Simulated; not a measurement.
## CrTe2: which magnetic order is lowest: cost of one run

PBEsol with U = 3.5 eV on Cr d; plane-wave spin-polarised DFT, collinear, default PAW files, self-consistent single point. The cell holds 6 atoms.

The shells start from the occupation matrices of the lowest run so far, in the hope that the orders share one orbital state.

The cell is doubled to 6 atoms to hold this order.

The input, input.yaml:

```yaml
crystal:
  lattice:
    - [3.8632595901, 0.0, 0.0]
    - [-3.8632595902, 6.691361893, 0.0]
    - [-1.9316297951, 3.3456809465, 6.1995532122]
  atoms:
    - { symbol: Cr, position: [0.0, 0.75, 0.5], spin: 3.0 }
    - { symbol: Cr, position: [0.0, 0.25, 0.5], spin: -3.0 }
    - { symbol: Te, position: [0.33333333, 0.20727107, 0.25212453] }
    - { symbol: Te, position: [0.33333333, 0.70727107, 0.25212453] }
    - { symbol: Te, position: [0.66666667, 0.79272893, 0.74787547] }
    - { symbol: Te, position: [0.66666667, 0.29272893, 0.74787547] }
magnetization:
  spin_polarized: true
kpoints:
  mp_grid: { grid: [10, 5, 10] }
hamiltonian:
  xc: pbesol
  hubbard:
    occupation_matrices:
      a0_more:
        matrix:
          - [0.9764, 0.0, 0.0, 0.0, 0.0]
          - [0.0, 0.7769, 0.0, 0.0, 0.1321]
          - [0.0, 0.0, 0.7769, 0.1321, 0.0]
          - [0.0, 0.0, 0.1321, 0.8905, 0.0]
          - [0.0, 0.1321, 0.0, 0.0, 0.8905]
      a0_less:
        matrix:
          - [0.0527, 0.0, 0.0, 0.0, 0.0]
          - [0.0, 0.1776, 0.0, 0.0, -0.0878]
          - [0.0, 0.0, 0.1776, -0.0878, 0.0]
          - [0.0, 0.0, -0.0878, 0.1161, 0.0]
          - [0.0, -0.0878, 0.0, 0.0, 0.1161]
    sites:
      - { site: 0, l: d, u_eff: 3.5, starting_ns: [{ spin: up, occupation_matrix: a0_more }, { spin: down, occupation_matrix: a0_less }] }
      - { site: 1, l: d, u_eff: 3.5, starting_ns: [{ spin: up, occupation_matrix: a0_less }, { spin: down, occupation_matrix: a0_more }] }
scf:
  occupations: { method: fermi_dirac, width: 0.05 }
  lower_state_search: "off"
checkpoint:
  write: ground.run
  compress: false
  write_wavefunctions: false
  write_every: 100000
```

Launch:

```sh
$ dft run input.yaml --threads 2 --pin off --max-ram 5120MiB --backend cpu --events-out ev --progress --plain --runs-dir out
```

The cutoff in use is 420 eV. For reference, a run of the same kind (3 atoms, 72 k-points, 30 bands, 1,557 plane waves and two spins; 13 SCF cycles) took 9.2 s and 0.57 GiB on the same hardware.

What time and memory should one allow on 2 threads of Arm Neoverse V2, shared host?

A cutoff of 420 eV is a sphere of radius 10.5 Å⁻¹, so a cell of 160 Å³ holds about V·G³/6π² = 3,132 plane waves. Symmetry cuts the 10×5×10 mesh from 500 to 141 points. The run has 141 k-points, 59 bands, 3,105 plane waves and two spins. Taking the work of a cycle as k-points × spins × bands × plane waves, that is 7.7 times the reference, or 70 s at the reference's 13 cycles. The run needed as many. One copy of the wavefunctions takes 0.77 GiB at 16 bytes a coefficient, against 0.1 GiB in the reference; grids, projectors and work arrays come on top. Measured: about 38 s, with a peak of 1.9 GiB. The run was quicker than this simple count says.

[Logs and program files are shortened in this print: banners, set-up blocks, solver, clock and traceback lines can be left out without a mark of their own.]

[Logs are printed without paths, hosts, clocks, repeated set-up lines and the standing remarks that a program may print on its own settings, such as how far it seeks lower states.]

[Hosts, paths, dates, database ids (printed as entryN), source tags and the programs' standing remarks are cut or masked in the printed files.]

[Where a cell is said to come from a database of computed structures, the database is the Materials Project.]
